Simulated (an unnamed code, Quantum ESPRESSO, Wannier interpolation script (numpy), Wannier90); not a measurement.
## FeNi: anisotropy of the anomalous Hall effect

The moments of FeNi are set along different axes. Does the Hall vector follow them, and does its size change?

Calculated with the unnamed code; PBE, plane waves, spinors with spin–orbit coupling; Wannier interpolation.

## (1) Starting point

It takes space group P4/mmm (No. 123, tetragonal). The conventional cell has a = 2.533 Å, b = 2.533 Å, c = 3.582 Å, α = 90.00°, β = 90.00°, γ = 90.00°. Nearest to Fe lie 8 Ni at 2.53 Å and 4 Fe at 2.53 Å. Ni has 8 Fe at 2.53 Å and 4 Ni at 2.53 Å nearest. Farther neighbours are not listed.

The cell is taken from the Crystallography Open Database. 

## (2) SCF on spinors, the unnamed code

Anomalous and spin Hall currents need spin–orbit coupling here, so the states are spinors from the start. The run fixes the density and the energy scale for the windows of the Wannier step. With the coupling on, the direction of the moments lowers the symmetry and decides which components may be finite. A path through the zone is solved too, as a test for the model.

Starting order: parallel moments, majority spin along (0.00, 0.00, 1.00).

File input.yaml:

```yaml
crystal:
  lattice:
    - [2.533, 0.0, 0.0]
    - [0.0, 2.533, 0.0]
    - [0.0, 0.0, 3.582]
  atoms:
    - { symbol: Fe, position: [0.0, 0.0, 0.0], spin: 2.8, spin_axis: [0.0, 0.0, 1.0] }
    - { symbol: Ni, position: [0.5, 0.5, 0.5], spin: 1.0, spin_axis: [0.0, 0.0, 1.0] }
kpoints:
  mp_grid: { grid: [8, 8, 6] }
  band_path:
    path:
      - [0.0, 0.0, 0.0]
      - [0.0, 0.5, 0.0]
      - [0.5, 0.5, 0.0]
      - [0.0, 0.0, 0.0]
      - [0.0, 0.0, 0.5]
      - [0.0, 0.5, 0.5]
    npoints: 15
scf:
  occupations: { method: fermi_dirac, width: 0.05 }
  n_extra_bands: 20
  max_iter: 120
hamiltonian:
  xc: pbe
  pseudopotentials: { kind: nc_fr }
magnetization:
  noncollinear: true
  spin_orbit: true
basis:
  ecutwfc: 1070.0
output:
  write_bands: true
  eigenvalues: true
checkpoint:
  write: ck
```

On the command line:

```bash
$ dft run input.yaml --threads 2 --pin off --max-ram 6144MiB --backend cpu --events-out ev --progress --plain --runs-dir out
```

Numbers of over 12 decimals in the logs are rounded to 6 here.

The log of the run:

```text
Warning: basis.ecutwfc = 1070 eV is below the records' recommended 1333.357926 eV, and the density's cutoff is lower with it unless basis.ecutrho_ratio is high enough to keep the records' density cutoff: compare with a run at a higher cutoff
scf.n_extra_bands = 20 over 34 filled bands (N_el = 34.0): the run solves 54 bands
Engine: dft, aarch64-unknown-linux-gnu
Pseudopotentials: kind: nc_fr
[...]
k-point 0: bands = [... 30 lower, 17.2703, 17.4056, 17.4850, 17.6672, 18.5150, 19.7913, 19.8681, 20.2617, ... 16 higher]
  k-point 1: bands = [... 30 lower, 17.2266, 17.2298, 17.3139, 17.6772, 18.1749, 18.8254, 19.4533, 19.6146, ... 16 higher]
  k-point 2: bands = [... 30 lower, 16.8660, 17.0107, 17.0436, 17.1582, 17.1654, 17.6991, 18.6746, 19.2287, ... 16 higher]
  k-point 59: bands = [... 30 lower, 17.2803, 17.3474, 17.6887, 18.4590, 19.3883, 20.5331, 25.4970, 25.5480, ... 16 higher]
[key lines of the parts left out:]
SCF converged after 16 iterations
Magnetization: |M| = 3.3966 μB,  M = (+0.0000, +0.0000, +3.3966) μB
Free energy (F): -7975.456747 eV
Fermi energy:    18.004455 eV
```

Wall time 2.5 min (2 threads of Arm Neoverse N1, shared host); peak memory 0.61 GiB; 4.9 min of CPU time.

This step gave:

```
Fermi energy  : 18.00 eV
magnetization : 3.397 μB
```

The run ends ferromagnetic, in the typed pattern.

The cutoff lies under the one recommended for these potentials, to save time; total energies need not be converged at it.

## (3) The Wannier set

The dense sums are done on a tight-binding model made from this coarse mesh. The frozen window covers the Fermi energy, where the model has to be best; the outer window reaches high to give the trial orbitals states to project on.

Trial orbitals: Fe 4s, Fe 4p, Fe 3d, Ni 4s, Ni 4p and Ni 3d (36 spinor functions). The windows are counted from the Fermi energy of the run before: outer to 48.0 eV above it, frozen to 3.0 eV.

input.yaml, the sections that differ from step 2:

```yaml
kpoints:
  mp_grid: { grid: [8, 8, 6] }
checkpoint:
  read: ck
  post_process_only: true
output:
  wannier:
    kmesh: [5, 5, 4]
    projections:
      - { species: Fe, l: s, shell: 4 }
      - { species: Fe, l: p, shell: 4 }
      - { species: Fe, l: d, shell: 3 }
      - { species: Ni, l: s, shell: 4 }
      - { species: Ni, l: p, shell: 4 }
      - { species: Ni, l: d, shell: 3 }
    seedname: w
    disentanglement:
      window: [9.1, 66.0]
      frozen_window: [9.1, 21.0]
      conv_tol: 1.0e-07
      mix: 1.0
    minimise: true
    conv_tol: 1.0e-05
    max_iter: 1500
    write_tb: true
    ahc: { kmesh: [20, 20, 16], sigma_tolerance_s_per_cm: 10.0 }
# crystal, scf, hamiltonian, magnetization, basis: as in step 2
```

The log of the run:

```text
[...]
Fe: the file doesn't list 4p, so it is added from the neutral free atom
Ni: the file doesn't list 4p, so it is added from the neutral free atom
[...]
Crystal: 2 atoms, lattice volume = 22.982 Å³
Basis set: ecut = 1070 eV, 1875 PW (Γ)
Bands: 54, of which v1, the nominal top of the filled ones, is band 34 counted from 1 (33 counted from 0)
Symmetry: 8 space group operations + 8 with time reversal
[...]
WARN: <dir> 304 periodic images of 292 elements of H(R) lie 4.88e-4 to 1.95e-3 Å beyond their element's nearest image, near the 9.77e-4 Å window within which an element is shared among its images; whether they share it moves the interpolated H(k) by 1.6e-2 eV (Frobenius norm, root mean square over the Brillouin zone); at the model's own mesh points H(k) does not change
[key lines of the parts left out:]
Magnetization: |M| = 3.3966 μB,  M = (-0.0000, +0.0000, +3.3966) μB
Free energy (F): -7975.456747 eV
Fermi energy:    18.004455 eV
```

Elapsed: 6.6 min, on 2 threads; peak memory 1.2 GiB; 13 min of CPU time.

This step gave:

```yaml
gauge_invariant_spread: 19.83 Å²
total_spread: 25.31 Å²
line_searches_of_the_spread: 68
subspace_iterations: 53
mean_miss_of_frozen_states_between_mesh_points: 0.006576 eV
```

The run warns that some states missed the solver's threshold; the test on the path below shows whether that reached the model.

## (4) Interpolation on dense meshes

Now the model is summed over the zone. Several meshes show the convergence; the finer ones use the symmetry of the state to skip equivalent points.

A script picks the subspace from the projections, lowers the spread by a short descent, and takes spin and orbital operators from the orthonormalised projections. Pairs of states closer than 0.02 eV are damped in the spin and orbital sums (the key broadening serves the optics alone). Meshes are rounded to multiples of the Wannier mesh, and the results are averaged over the point group, which imposes its zeros and equalities. The tops of the windows are set anew from the energies on the Wannier mesh. Vectors are given as (σ_yz, σ_zx, σ_xy). The axis is that of the majority spin, which the programs print as a positive magnetization (up less down electrons); the magnetic moment of electrons points against their spin, so papers that count along it give the other sign.

File berry.in:

```
seed = w
model = projections
fermi_energy = 18.00445
temperature = 200
threads = 2
electrons = 18
moments = -0.000 -0.000 2.657  0.000 0.000 0.724
meshes = 20 20 16  45 45 36  70 70 56
reduce_mesh = true
outer_window = 9.1 64.36
frozen_window = 9.1 21.00
subspace_iterations = 15
spread_steps = 150
start = atomic
broadening = 0.2
plane = -0.5 -0.0 -0.5  1 0 0  0 0 1
plane_points = 61
node_window = 0.2
node_mesh = 14
tight_binding_limit = true
bands_file = bands.tsv
path = 0 0 0  0 0.5 0  0.5 0.5 0  0 0 0  0 0 0.5  0 0.5 0.5
check_window = 1.5
```

On the command line:

```bash
$ python berry.py berry.in
```

The log of the run:

```text
Wannier interpolation of Berry-phase quantities

 bands 88, functions 36, k-points 100 (5 5 4), neighbours 6
 states in the outer window: 58 to 71; frozen: 20 to 24
 subspace: Omega_I = 20.0271 A^2 after 15 iterations; least singular value of the projections 7.46e-02; spread descent 30 steps; share on the trial orbitals 0.9902
 total spread 32.5940 A^2
   n      centre (A)                     spread (A^2)
   1    0.0000    0.0000    0.0000     1.3694
   2    0.0000    0.0000    0.0000     1.3966
   3    0.0000    0.0000    0.0000     1.5560
   4    0.0000    0.0000    0.0000     1.5925
   5    0.0000    0.0000    0.0000     1.5449
   6    0.0000    0.0000    0.0000     1.5904
[...]
sums are averaged over 16 operations of the point group (8 with time reversal)
 Fermi level of the model for 18 electrons at 200 K: 18.0666 eV (+62 meV from the typed one)

 bands on the path within 1.5 eV of the Fermi level: miss against the run's own, r.m.s. 14.3 meV, largest 107 meV (1459 levels)
 model ready after 25 s

 anomalous Hall conductivity at the Fermi level (S/cm)
   mesh            T = 0: yz          zx          xy    |  T: yz          zx          xy       seconds   points summed
   20   20   16          0.0         0.0      -132.6  |         0.0         0.0      -150.3      16.9      6400
   45   45   36          0.0         0.0      -161.7  |         0.0         0.0      -165.0      19.9      7500
   70   70   56          0.0         0.0      -144.8  |         0.0         0.0      -153.4      74.7     28800
 mesh 20 20 16: spin Hall z:xy x:yz y:zx     101.1     297.7     154.8; orbital    1467.1    2227.5    1804.1; Nernst   0.000   0.000  -0.422
 mesh 45 45 36: spin Hall z:xy x:yz y:zx     123.3     285.1     127.5; orbital    1441.2    2241.8    1793.2; Nernst   0.000   0.000  -0.309
 mesh 70 70 56: spin Hall z:xy x:yz y:zx     108.6     314.3     150.1; orbital    1454.1    2236.9    1796.5; Nernst   0.000   0.000  -0.105
 without the off-diagonal position elements, mesh 45 45 36, at T:         0.0         0.0      -159.2
 largest part removed by the averaging on the shifted mesh 20 20 16 (noise of model and mesh): ahc 28, shc 116, ohc 42

 at the Fermi level, T = 200 K: states below 18.000, density of states 1.333 /eV a cell
 anomalous Nernst conductivity yz zx xy (A/(m K)):     0.000     0.000    -0.105
 plasma energies xx yy zz (eV):    6.619    6.619    6.208
 spin moment of the model (muB):    0.000    0.000    3.376
 orbital moment about the atoms (muB):   0.0000   0.0000   0.1037
 spin Hall conductivity ((hbar/e) S/cm); rows current, columns field
   x         0.0        0.0        0.0
             0.0        0.0      314.3
             0.0     -150.1        0.0
   y         0.0        0.0     -314.3
             0.0        0.0        0.0
           150.1        0.0        0.0
   z         0.0      108.6        0.0
          -108.6        0.0        0.0
             0.0        0.0        0.0
 orbital (atom-centred) Hall conductivity ((hbar/e) S/cm); rows current, columns field
   x         0.0        0.0        0.0
             0.0        0.0     2236.9
             0.0    -1796.5        0.0
   y         0.0        0.0    -2236.9
             0.0        0.0        0.0
          1796.5        0.0        0.0
   z         0.0     1454.1        0.0
         -1454.1        0.0        0.0
             0.0        0.0        0.0
[...]
curvature map on 61 x 61 points: largest |Omega| x y z (A^2)        1.5        0.0      207.6

 touching points of neighbouring bands within 0.2 eV: 6 found (12 s; the search isn't exhaustive)
    k (fractional)              lower band  E-EF (eV)  Chern number
   0.1501  -0.4961   0.0000       17       0.072 line or unresolved
  -0.4961   0.1501   0.0000       17       0.072 line or unresolved
  -0.1500  -0.4977   0.0000       17       0.071 line or unresolved
  -0.4977  -0.1500   0.0000       17       0.071 line or unresolved
   0.1654  -0.4516   0.0000       17       0.146 line or unresolved
  -0.4516   0.1654   0.0000       17       0.146 line or unresolved

 done after 172 s
```

Elapsed: 2.9 min, on 2 threads; peak memory 0.43 GiB.

Counting electrons on the dense mesh moves the Fermi energy by +62 meV from the typed one; the mesh and smearing of the self-consistent run and the miss of the model all enter. All sums of the script use the moved value.

The model follows the run's bands within 1.5 eV of the Fermi energy to 14 meV r.m.s. and 107 meV at worst, inside the 50 and 400 meV that were set as limits.

On the meshes from coarse to fine the Hall conductivity along the spin axis at 200 K reads -150, -165 and -153 S/cm. The last step changes it by about 8 %.

On the meshes from coarse to fine the spin Hall component z:xy at 200 K reads 101, 123 and 109 (hbar/e) S/cm. The last step changes it by about 14 %, so the sum is not converged.

T = 200 K, mesh [70, 70, 56]. Anomalous Hall conductivity, xy against shift of the Fermi energy, zero at the neutral filling:

| shift of the Fermi energy (eV) | anomalous Hall conductivity, xy (S/cm) |
| --- | --- |
| -1.50 | -177 |
| -1.35 | 667 |
| -1.20 | -325 |
| -1.05 | -3396 |
| -0.95 | -2984 |
| -0.80 | -1710 |
| -0.65 | -762 |
| -0.50 | -764 |
| -0.35 | -532 |
| -0.20 | -310 |
| -0.05 | -153 |
| 0.00 | -153 |
| 0.05 | -137 |
| 0.20 | -61.9 |
| 0.35 | -40.3 |
| 0.50 | 295 |
| 0.65 | 19.3 |
| 0.80 | 386 |
| 0.95 | 33.4 |
| 1.05 | -191 |
| 1.20 | 544 |
| 1.35 | -132 |
| 1.50 | 11 |

T = 200 K, mesh [70, 70, 56]. The spin Hall conductivity, z:xy by shift of the Fermi energy, zero at the neutral filling:

| shift of the Fermi energy (eV) | spin Hall conductivity, z:xy ((hbar/e) S/cm) |
| --- | --- |
| -1.50 | -324 |
| -1.40 | 97.8 |
| -1.35 | 347 |
| -1.25 | 407 |
| -1.20 | 544 |
| -1.10 | 1112 |
| -1.00 | 852 |
| -0.95 | 541 |
| -0.85 | 600 |
| -0.75 | 584 |
| -0.70 | 472 |
| -0.60 | 303 |
| -0.55 | 214 |
| -0.45 | 174 |
| -0.35 | 180 |
| -0.30 | 164 |
| -0.20 | 139 |
| -0.10 | 129 |
| -0.05 | 119 |
| 0.00 | 109 |
| 0.05 | 108 |
| 0.10 | 102 |
| 0.20 | 91 |
| 0.30 | 81.5 |
| 0.35 | 78.2 |
| 0.45 | 93.5 |
| 0.55 | 194 |
| 0.60 | 288 |
| 0.70 | 332 |
| 0.75 | 393 |
| 0.85 | 311 |
| 0.95 | 41.3 |
| 1.00 | -64 |
| 1.10 | 127 |
| 1.20 | 280 |
| 1.25 | 209 |
| 1.35 | -41.1 |
| 1.40 | -114 |
| 1.50 | 34.8 |

## (5) The state with spin–orbit coupling, the unnamed code

The moments are set along another axis, and the chain is run anew.

Starting order: parallel moments, majority spin along (1.00, 0.00, 0.00).

input.yaml, the sections that differ from step 3:

```yaml
crystal:
  lattice:
    - [2.533, 0.0, 0.0]
    - [0.0, 2.533, 0.0]
    - [0.0, 0.0, 3.582]
  atoms:
    - { symbol: Fe, position: [0.0, 0.0, 0.0], spin: 2.8, spin_axis: [1.0, 0.0, 0.0] }
    - { symbol: Ni, position: [0.5, 0.5, 0.5], spin: 1.0, spin_axis: [1.0, 0.0, 0.0] }
kpoints:
  mp_grid: { grid: [8, 8, 6] }
  band_path:
    path:
      - [0.0, 0.0, 0.0]
      - [0.0, 0.5, 0.0]
      - [0.5, 0.5, 0.0]
      - [0.0, 0.0, 0.0]
      - [0.0, 0.0, 0.5]
      - [0.0, 0.5, 0.5]
    npoints: 15
output:
  write_bands: true
  eigenvalues: true
checkpoint:
  write: ck
# scf, hamiltonian, magnetization, basis: as in step 3
```

On the command line:

```bash
$ dft run input.yaml --threads 2 --pin off --max-ram 6144MiB --backend cpu --events-out ev --progress --plain --runs-dir out
```

The log of the run:

```text
[...]
Crystal: 2 atoms, lattice volume = 22.982 Å³
Basis set: ecut = 1070 eV, 1875 PW (Γ)
Bands: 54, of which v1, the nominal top of the filled ones, is band 34 counted from 1 (33 counted from 0)
Symmetry: 4 space group operations + 4 with time reversal
[...]
k-points: 100 of 384 (time reversal used)
[...]
k-point 0: bands = [... 30 lower, 17.2793, 17.4455, 17.4625, 17.6542, 18.5155, 19.8272, 19.8306, 20.2638, ... 16 higher]
  k-point 1: bands = [... 30 lower, 17.2042, 17.2715, 17.3027, 17.6706, 18.1755, 18.8272, 19.4472, 19.6492, ... 16 higher]
  k-point 2: bands = [... 30 lower, 16.8395, 17.0083, 17.0492, 17.1340, 17.1861, 17.6976, 18.6705, 19.2617, ... 16 higher]
  k-point 99: bands = [... 30 lower, 17.2796, 17.3476, 17.6888, 18.4591, 19.3884, 20.5326, 25.5508, 25.5513, ... 16 higher]
[key lines of the parts left out:]
SCF converged after 16 iterations
Magnetization: |M| = 3.3964 μB,  M = (+3.3964, -0.0000, -0.0000) μB
Free energy (F): -7975.456647 eV
Fermi energy:    18.004745 eV
```

Elapsed: 3.6 min, on 2 threads; peak memory 0.81 GiB; 7.1 min of CPU time.

Numbers from this step:

- Fermi energy: 18.00 eV
- magnetization: 3.396 μB

The run ends ferromagnetic, in the typed pattern.

## (6) Wannier functions

The Wannier step is made anew for this run.

Trial orbitals: Fe 4s, Fe 4p, Fe 3d, Ni 4s, Ni 4p and Ni 3d (36 spinor functions). The windows are counted from the Fermi energy of the run before: outer to 48.0 eV above it, frozen to 3.0 eV.

input.yaml, the sections that differ from step 5:

```yaml
kpoints:
  mp_grid: { grid: [8, 8, 6] }
checkpoint:
  read: ck
  post_process_only: true
output:
  wannier:
    kmesh: [5, 5, 4]
    projections:
      - { species: Fe, l: s, shell: 4 }
      - { species: Fe, l: p, shell: 4 }
      - { species: Fe, l: d, shell: 3 }
      - { species: Ni, l: s, shell: 4 }
      - { species: Ni, l: p, shell: 4 }
      - { species: Ni, l: d, shell: 3 }
    seedname: w
    disentanglement: { window: [9.1, 66.0], frozen_window: [9.1, 21.0] }
# crystal, scf, hamiltonian, magnetization, basis: as in step 5
```

The log of the run:

```text
[...]
Fe: the file doesn't list 4p, so it is added from the neutral free atom
Ni: the file doesn't list 4p, so it is added from the neutral free atom
[...]
Crystal: 2 atoms, lattice volume = 22.982 Å³
Basis set: ecut = 1070 eV, 1875 PW (Γ)
Bands: 54, of which v1, the nominal top of the filled ones, is band 34 counted from 1 (33 counted from 0)
Symmetry: 4 space group operations + 4 with time reversal
[...]
--- Band table (eV; the first three rows and the last of 100) ---
  k-point 0: bands = [... 30 lower, 17.2793, 17.4455, 17.4625, 17.6542, 18.5155, 19.8272, 19.8306, 20.2638, ... 16 higher]
  k-point 1: bands = [... 30 lower, 17.2042, 17.2715, 17.3027, 17.6706, 18.1755, 18.8272, 19.4472, 19.6492, ... 16 higher]
  k-point 2: bands = [... 30 lower, 16.8395, 17.0083, 17.0492, 17.1340, 17.1861, 17.6976, 18.6705, 19.2617, ... 16 higher]
  k-point 99: bands = [... 30 lower, 17.2796, 17.3476, 17.6888, 18.4591, 19.3884, 20.5326, 25.5508, 25.5513, ... 16 higher]
[key lines of the parts left out:]
Magnetization: |M| = 3.3964 μB,  M = (+3.3964, -0.0000, +0.0000) μB
Free energy (F): -7975.456647 eV
Fermi energy:    18.004745 eV
```

Elapsed: 4.8 min, on 2 threads; peak memory 1.2 GiB; 9.5 min of CPU time.

The run warns that some states missed the solver's threshold; the test on the path below shows whether that reached the model.

The run wrote the overlaps, projections and energies for the next step.

(Part 1 of 2 ends here.)

[Logs and program files are shortened in this print: banners, set-up blocks, solver, clock and traceback lines can be left out without a mark of their own.]

[Logs are printed without paths, hosts, clocks, repeated set-up lines and the standing remarks that a program may print on its own settings, such as how far it seeks lower states.]

[Hosts, paths, dates, database ids (printed as entryN), source tags and the programs' standing remarks are cut or masked in the printed files.]

[Where a cell is said to come from a database of computed structures, the database is the Materials Project.]

[Lattice constants of own cells that a recipe calls measured were typed without a cited source.]

[This study's Quantum ESPRESSO runs used version 7.5.]
